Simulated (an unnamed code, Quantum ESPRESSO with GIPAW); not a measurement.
# From a field gradient to a quadrupolar line: 27Al in AlPO4 (Berlinite)

A plane-wave PAW calculation (PBEsol, the unnamed code) gives this electric field gradient, in 10²¹ V/m² and Cartesian axes, at one Al site of AlPO4 (Berlinite) (atom 4; AlO4; site symmetry 2):

```
     -0.2187        0.6948        0.1454
      0.6948        0.5835       -0.0839
      0.1454       -0.0839       -0.3648
```

27Al has spin 5/2, Q = 0.1466 barn and |γ|/2π = 11.1031 MHz/T. The cell is the P3_221 form of a database entry, atoms relaxed, static and at 0 K. The PAW files were made for PBE.

**Task.** Find C_Q, η_Q and ν_Q, and the shift and width of the central transition under fast MAS at 16.4 T and 18.8 T.

1. The tensor is symmetric and traceless. Its eigenvalues, ordered by size, are V_xx = -0.2815, V_yy = -0.7032 and V_zz = 0.9847.

2. η_Q = (V_xx − V_yy)/V_zz = 0.428.

3. C_Q = eQV_zz/h. One unit of 10²¹ V/m² with one barn gives 24.18 MHz, so C_Q = 24.18 × 0.1466 × 0.9847 = 3.490 MHz. A spectrum shows its size, not its sign.

4. ν_Q = 3C_Q/[2I(2I−1)] = 0.524 MHz in size, and P_Q = |C_Q|√(1 + η²/3) = 3.595 MHz.

5. The resonances lie at ν0 = 182.09 and 208.74 MHz, so ν_Q/ν0 is 0.003 at most and second order holds. The centre of gravity moves by δ_Q = −(3/40)(P_Q/ν0)² F × 10⁶ ppm, with F = [I(I+1) − 3/4]/[I²(2I−1)²] = 0.08: -2.34 ppm at 16.4 T and -1.78 ppm at 18.8 T.

6. Summing the second-order term over orientations gives a full width of 5.42 ppm (0.99 kHz) and 4.13 ppm (0.86 kHz). In ppm both fall as 1/B²: (16.4/18.8)² = 0.761. The spinning rate must pass the static width for this shape to show cleanly.

Cost of the run (unnamed code, SCF and fields at the nuclei, PBEsol, AlPO4, 18 atoms, k-mesh 4×4×2, cutoff 420 eV): 3.7 s of wall time on 4 threads of Arm Neoverse V1, shared host.

[Banner, clock, file and message-heading lines were taken out of the pw.x and gipaw.x logs.]

[Logs are printed without paths, hosts, clocks, repeated set-up lines and the standing remarks that a program may print on its own settings, such as how far it seeks lower states.]

[Hosts, paths, dates, database ids (printed as entryN), source tags and the programs' standing remarks are cut or masked in the printed files.]

[This study's Quantum ESPRESSO runs used a patched development version (8.0dev).]
